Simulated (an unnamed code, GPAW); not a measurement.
# WS2 (model structure): what the settings do to the optical spectrum

Aim: to see which settings the spectrum of WS2 (model structure) depends on. The cell was made here by substitution or stacking, whether or not such a phase is known. The cell is first relaxed with the unnamed code.

Program: GPAW 26.7.0. Level of theory: DFT, PBE, plane-wave PAW (GPAW data sets), scalar-relativistic, RPA, optical limit. Results are calculated unless marked as measured.

Report form: the programs' logs are mostly left out.

### 1. The structure

The cell holds 3 atoms: 1 W and 2 S. Its edges and angles: a = 3.223 Å, b = 3.223 Å, c = 30.084 Å, α = 90.0°, β = 90.0°, γ = 60.0°. All Mo replaced by W in a single layer of MoS2. Vacuum lies along c. The height across the vacuum is the one that the program set for its solve, not the one typed.

### 2. Relaxation

Spectra hang on bond lengths, so the cell is first brought to its minimum.

This step: DFT, PBE, plane-wave PAW, default files, scalar-relativistic, relaxation (unnamed code).

Contents of input.yaml:

```yaml
crystal:
  lattice:
    - [3.22250549, 0.0, 0.0]
    - [1.61125275, 2.79077163, 0.0]
    - [0.0, 0.0, 19.08115]
  atoms:
    - { symbol: W, position: [0.66666667, 0.66666667, 0.50016434] }
    - { symbol: S, position: [0.0, 0.0, 0.41766492] }
    - { symbol: S, position: [0.0, 0.0, 0.58233508] }
  periodic: [true, true, false]
kpoints:
  mp_grid: { grid: [8, 8, 1] }
scf:
  occupations: { method: fermi_dirac, width: 0.05 }
hamiltonian:
  xc: pbe
output:
  forces: true
  stress: true
relax:
  f_tol: 0.02
  max_steps: 50
  cell: {}
```

Started as:

```
$ dft run input.yaml --threads 1 --pin off --max-ram 4096MiB --backend cpu --events-out ev --progress --plain --runs-dir out
```

Run time: 16 s. Hardware: 1 thread of Arm Neoverse V2, shared host; peak memory 0.41 GiB.

With the open boundary the program solves in a cell lengthened to 30.1 Å along the normal; volumes below are of that cell.

The steps of the relaxation:

```csv
step,energy less that of the first step (eV),largest force component (eV/Å),volume (Å³)
1,0.0000,0.2759,270.56
2,-0.0135,0.0406,262.85
3,-0.0146,0.0178,264.85
4*,-0.0144,0.0179,264.85
```

Relaxation steps marked * repeat the geometry before them on a plane-wave basis chosen anew for their cell, so energy and pressure can jump there.

Forces are held to the 6 operations that the run works with; a distortion that breaks them can't arise in this run.

```csv
cell as run,before,after,change
a (Å),3.223,3.188,-1.1 %
b (Å),3.223,3.188,-1.1 %
```

The relaxed structure:

```xyz
3
Lattice="3.1883 0.0000 0.0000 1.5942 2.7612 0.0000 0.0000 0.0000 30.0842" Properties=species:S:1:pos:R:3
W     3.1883    1.8408    9.5416
S     0.0000    0.0000    7.9717
S     0.0000    0.0000   11.1116
```

The relaxation ends with a largest force component of 0.018 eV/Å.

### 3. Ground state

First the ground state: is it a metal or has it a gap?

This step: DFT, PBE, plane-wave PAW (GPAW data sets), scalar-relativistic, ground state (GPAW 26.7.0).

The cell differs from the one that the last finished run ended in (c 30.084 → 19.081 Å).

Contents of gs.py:

```python
from ase import Atoms
from ase.dft.bandgap import bandgap
from gpaw import GPAW, PW, FermiDirac

atoms = Atoms(['W', 'S', 'S'],
              cell=[[3.18832528, 0.00000000, 0.00000000],
                    [1.59416264, 2.76117068, 0.00000000],
                    [0.00000000, 0.00000000, 19.08115000]],
              scaled_positions=[[0.66666667, 0.66666667, 0.50000035],
                                [1.00000000, 1.00000000, 0.41772257],
                                [1.00000000, 1.00000000, 0.58227743]],
              pbc=[True, True, False])
atoms.calc = GPAW(mode=PW(400), xc='PBE', kpts={'size': (8, 8, 1), 'gamma': True},
                  occupations=FermiDirac(0.05), maxiter=150, txt='gs.txt')
print('energy (eV)', atoms.get_potential_energy())
print('Fermi level (eV)', atoms.calc.get_fermi_level())
print('valence electrons', atoms.calc.get_number_of_electrons())
print('gap (eV)', bandgap(atoms.calc, output=None)[0])
print('direct gap (eV)', bandgap(atoms.calc, direct=True, output=None)[0])
atoms.calc.write('gs.gpw')
```

Started as:

```
$ OMP_NUM_THREADS=1 python gs.py
```

Numbers from this step:

- energy: -22.23 eV
- Fermi energy: -0.3461 eV
- gap on the k-mesh: 2.095 eV
- direct gap on the mesh: 2.248 eV
- electrons: 26

There is a gap, 2.10 eV on this mesh (points off the mesh can give less), so no carriers' term is needed.

### 4. Bands for the response

At the fixed density, many empty bands are solved on the mesh of the response, since the spectrum sums over them.

This step: DFT, PBE, plane-wave PAW (GPAW data sets), scalar-relativistic, bands at fixed density (GPAW 26.7.0).

Contents of nscf.py:

```python
from ase.dft.bandgap import bandgap
from gpaw import GPAW, FermiDirac

calc = GPAW('gs.gpw').fixed_density(kpts={'size': (24, 24, 1), 'gamma': True}, nbands=32, convergence={'bands': 26},
                                    occupations=FermiDirac(0.001), txt='nscf.txt')
print('gap (eV)', bandgap(calc, output=None)[0])
print('direct gap (eV)', bandgap(calc, direct=True, output=None)[0])
calc.write('full.gpw', mode='all')
```

Started as:

```
$ OMP_NUM_THREADS=1 python nscf.py
```

Numbers from this step:

| Property | Result |
| --- | --- |
| gap on the k-mesh | 1.801 eV |
| direct gap on the mesh | 1.801 eV |

### 5. Dielectric function, RPA

Transitions between filled and empty bands, summed over the zone, give the optical response, so mesh, band count and broadening shape it.

The induced potential is part of this response.

This step: DFT, PBE, plane-wave PAW (GPAW data sets), scalar-relativistic, RPA, optical limit (GPAW 26.7.0).

Contents of df.py:

```python
from gpaw.response.df import DielectricFunction

df = DielectricFunction('full.gpw', frequencies={'type': 'nonlinear', 'domega0': 0.03, 'omega2': 8},
                        ecut=80,
                        eta=0.05,
                        nbands=26,
                        truncation='2D',
                        txt='df.txt')
for direction in ['x', 'z']:
    df.get_polarizability(xc='RPA', direction=direction, filename=f'df_{direction}.csv')
```

Started as:

```
$ OMP_NUM_THREADS=1 python df.py
```

Numbers from this step:

```
static polarisability along x : 5.381 Å
```

The absorbance of the free sheet, E ∥ x has structure finer than the step of the table below, so its rows give means over 0.2 eV, whole bins alone (the curve runs from 0 to 5.87 eV). Peaks (eV: height): 3.26: 19.0, 3.64: 15.6, 4.16: 17.0, 4.47: 17.4, 4.84: 17.5, 5.32: 14.3, 5.66: 15.8.

Sum at mesh points, not converged in k; values under the direct gap are tails of Lorentzian lines. The absorbance of the free sheet, E ∥ x by photon energy; means over each step:

```csv
photon energy (eV),"absorbance of the free sheet, E ∥ x (%)"
0.2,0.00115
0.4,0.00448
0.6,0.0105
0.8,0.0202
1.0,0.0354
1.2,0.0605
1.4,0.109
1.6,0.257
1.8,1.19
2.0,3.23
2.2,2.37
2.4,3.59
2.6,4.67
2.8,10.5
3.0,14.9
3.2,18.4
3.4,15.8
3.6,14.4
3.8,12.6
4.0,15.2
4.2,15.6
4.4,14.1
4.6,14.7
4.8,15.4
5.0,13.8
5.2,13.3
5.4,11.3
5.6,13.8
```

### 6. Fewer bands

Transitions reach only as high as the empty bands summed, and the bands left out also lower the static response.

df.py: that of step 5 with these lines changed.

```diff
@@ -5,6 +5,6 @@
                         eta=0.05,
-                        nbands=26,
+                        nbands=17,
                         truncation='2D',
                         txt='df.txt')
-for direction in ['x', 'z']:
+for direction in ['x']:
     df.get_polarizability(xc='RPA', direction=direction, filename=f'df_{direction}.csv')
```

Started as:

```
$ OMP_NUM_THREADS=1 python df.py
```

Numbers from this step:

```
static polarisability along x : 4.786 Å
```

The absorbance of the free sheet has structure finer than the step of the table below, so its rows give means over 0.2 eV, whole bins alone (the curve runs from 0 to 5.87 eV). Peaks (eV: height): base run 3.26: 19.0, 3.64: 15.6, 4.16: 17.0, 4.47: 17.4, 4.84: 17.5, 5.32: 14.3, 5.66: 15.8; fewer bands 3.26: 19.0, 3.64: 15.9, 4.16: 17.1, 4.47: 17.6, 4.84: 17.7, 5.32: 14.6, 5.66: 16.3.

The runs together. The absorbance of the free sheet by photon energy; means over each step:

```csv
photon energy (eV),base run (%),fewer bands (%)
0.2,0.00115,0.00113
0.4,0.00448,0.00437
0.6,0.0105,0.0103
0.8,0.0202,0.0197
1.0,0.0354,0.0346
1.2,0.0605,0.0591
1.4,0.109,0.106
1.6,0.257,0.250
1.8,1.19,1.16
2.0,3.23,3.15
2.2,2.37,2.30
2.4,3.59,3.50
2.6,4.67,4.54
2.8,10.5,10.3
3.0,14.9,14.6
3.2,18.4,18.3
3.4,15.8,16.0
3.6,14.4,14.6
3.8,12.6,12.9
4.0,15.2,15.4
4.2,15.6,15.8
4.4,14.1,14.2
4.6,14.7,14.8
4.8,15.4,15.6
5.0,13.8,14.1
5.2,13.3,13.5
5.4,11.3,11.6
5.6,13.8,14.2
```

The static polarisability goes from 5.38 to 4.79 Å.

### 7. Scissors of 1 eV

The gap is opened by hand; the transitions move up and the static response falls.

df.py: that of step 6 with these lines changed.

```diff
@@ -5,4 +5,5 @@
                         eta=0.05,
-                        nbands=17,
+                        nbands=26,
                         truncation='2D',
+                        eshift=1,
                         txt='df.txt')
```

Started as:

```
$ OMP_NUM_THREADS=1 python df.py
```

Read-outs, printed or worked out from the files:

```
static polarisability along x : 4.348 Å
```

The absorbance of the free sheet has structure finer than the step of the table below, so its rows give means over 0.2 eV, whole bins alone (the curve runs from 0 to 5.87 eV). Peaks (eV: height): base run 3.26: 19.0, 3.64: 15.6, 4.16: 17.0, 4.47: 17.4, 4.84: 17.5, 5.32: 14.3, 5.66: 15.8; scissors of 1 eV 2.98: 6.80, 4.29: 23.3, 5.17: 20.4, 5.47: 20.3.

The runs together. The absorbance of the free sheet by photon energy; means over each step:

```csv
photon energy (eV),base run (%),scissors of 1 eV (%)
0.2,0.00115,5.0e-4
0.4,0.00448,0.00191
0.6,0.0105,0.00434
0.8,0.0202,0.00794
1.0,0.0354,0.0130
1.2,0.0605,0.0198
1.4,0.109,0.0289
1.6,0.257,0.0414
1.8,1.19,0.0588
2.0,3.23,0.0841
2.2,2.37,0.124
2.4,3.59,0.199
2.6,4.67,0.433
2.8,10.5,1.85
3.0,14.9,4.76
3.2,18.4,3.42
3.4,15.8,5.03
3.6,14.4,6.41
3.8,12.6,13.7
4.0,15.2,18.7
4.2,15.6,22.8
4.4,14.1,19.8
4.6,14.7,17.8
4.8,15.4,15.7
5.0,13.8,18.3
5.2,13.3,18.6
5.4,11.3,16.8
5.6,13.8,17.3
```

The static polarisability goes from 5.38 to 4.35 Å.

### 8. Tetrahedron sum

Another way to do the sum over the zone.

df.py: that of step 7 with these lines changed.

```diff
@@ -7,3 +7,3 @@
                         truncation='2D',
-                        eshift=1,
+                        integrationmode='tetrahedron integration',
                         txt='df.txt')
```

Started as:

```
$ OMP_NUM_THREADS=1 python df.py
```

The run ended with an error.

The program's message: “ValueError: The ground state k-point grid does not include all vertices of the IBZ. Please use optimal_monkhorst_pack_grid(..., contains_ibz_vertices=True) from gpaw.bztools to generate your k-point g …”

### 9. Coarser mesh, 12×12×1

A change of the response mesh tests the sum over the zone.

This step: DFT, PBE, plane-wave PAW (GPAW data sets), scalar-relativistic, bands at fixed density (GPAW 26.7.0).

nscf.py: that of step 4 with these lines changed.

```diff
@@ -3,3 +3,3 @@
 
-calc = GPAW('gs.gpw').fixed_density(kpts={'size': (24, 24, 1), 'gamma': True}, nbands=32, convergence={'bands': 26},
+calc = GPAW('gs.gpw').fixed_density(kpts={'size': (12, 12, 1), 'gamma': True}, nbands=32, convergence={'bands': 26},
                                     occupations=FermiDirac(0.001), txt='nscf.txt')
```

Started as:

```
$ OMP_NUM_THREADS=1 python nscf.py
```

### 10. Dielectric function on the coarser mesh, 12×12×1

The spectrum is a sum over the zone, so the mesh is the first thing to converge.

This step: DFT, PBE, plane-wave PAW (GPAW data sets), scalar-relativistic, RPA, optical limit (GPAW 26.7.0).

df.py: that of step 8 with these lines changed.

```diff
@@ -7,3 +7,2 @@
                         truncation='2D',
-                        integrationmode='tetrahedron integration',
                         txt='df.txt')
```

Started as:

```
$ OMP_NUM_THREADS=1 python df.py
```

This step gave:

| Property | Result |
| --- | --- |
| static polarisability along x | 5.391 Å |

The sum runs over mesh points 0.19 Å⁻¹ apart with no interpolation, so peaks are partly noise of the mesh and static values carry its error.

The absorbance of the free sheet has structure finer than the step of the table below, so its rows give means over 0.2 eV, whole bins alone (the curve runs from 0 to 5.87 eV). Peaks (eV: height): base run 3.26: 19.0, 3.64: 15.6, 4.16: 17.0, 4.47: 17.4, 4.84: 17.5, 5.32: 14.3, 5.66: 15.8; dielectric function on the coarser mesh, 12×12×1 2.43: 10.3, 3.18: 21.8, 3.43: 21.4, 4.16: 21.4, 4.93: 22.6, 5.32: 10.6, 5.61: 19.7.

The runs together. The absorbance of the free sheet by photon energy; means over each step:

```csv
photon energy (eV),base run (%),"dielectric function on the coarser mesh, 12×12×1 (%)"
0.2,0.00115,0.00118
0.4,0.00448,0.00457
0.6,0.0105,0.0108
0.8,0.0202,0.0208
1.0,0.0354,0.0371
1.2,0.0605,0.0654
1.4,0.109,0.127
1.6,0.257,0.416
1.8,1.19,2.58
2.0,3.23,0.786
2.2,2.37,1.19
2.4,3.59,6.84
2.6,4.67,4.24
2.8,10.5,9.74
3.0,14.9,13.9
3.2,18.4,19.0
3.4,15.8,17.9
3.6,14.4,10.2
3.8,12.6,14.3
4.0,15.2,14.7
4.2,15.6,17.9
4.4,14.1,12.2
4.6,14.7,10.9
4.8,15.4,17.9
5.0,13.8,18.1
5.2,13.3,9.35
5.4,11.3,8.24
5.6,13.8,15.9
```

The static polarisability hardly moves (5.381 to 5.391 Å).

### 11. The ladder

Missteps, static runs and runs along another axis are left out of this table.

Results by setting:

```csv
no.,run,static polarisability along x (Å)
1,"dielectric function, RPA",5.381
2,fewer bands,4.786
3,scissors of 1 eV,4.348
4,"dielectric function on the coarser mesh, 12×12×1",5.391
```

### 12. Results

| Item | Value |
| --- | --- |
| static polarisability along x | 5.38 Å |

What this shows: The static polarisability moves most in “scissors of 1 eV” (-19 %) and “fewer bands” (-11 %). It changes by under 1 % in “dielectric function on the coarser mesh, 12×12×1”. On the mesh the gap is 1.80 eV and the least direct gap 1.80 eV. Across the runs of step 11 the static polarisability along x runs from 4.35 Å (scissors of 1 eV) to 5.39 Å (dielectric function on the coarser mesh, 12×12×1). Excitons and phonon-assisted transitions are missing; PBE gaps are as a rule too small, which pulls the onset down and the polarisability up. Spin-orbit coupling is left out although heavy atoms are present. The curves end at 6 eV, about where the summed bands run out. GPAW gives the polarisability directly, with the Coulomb interaction cut off across the sheet. In this version of GPAW the matrix elements of the optical limit are incomplete, which can lower ε − 1 by up to a tenth where first-row anions or d states rule, and shift it by more in d metals. In the base run the sum runs over mesh points 0.09 Å⁻¹ apart with no interpolation, so peaks are partly noise of the mesh and static values carry its error. Besides steps told in other documents, this task had 1 step that the program refused or didn't finish and 2 runs with a known fault of program or setting; those not told in a step above aren't shown.

[Machine, clock and banner lines and Python warnings are left out of the logs.]

[Logs are printed without paths, hosts, clocks, repeated set-up lines and the standing remarks that a program may print on its own settings, such as how far it seeks lower states.]

[Hosts, paths, dates, database ids (printed as entryN), source tags and the programs' standing remarks are cut or masked in the printed files.]
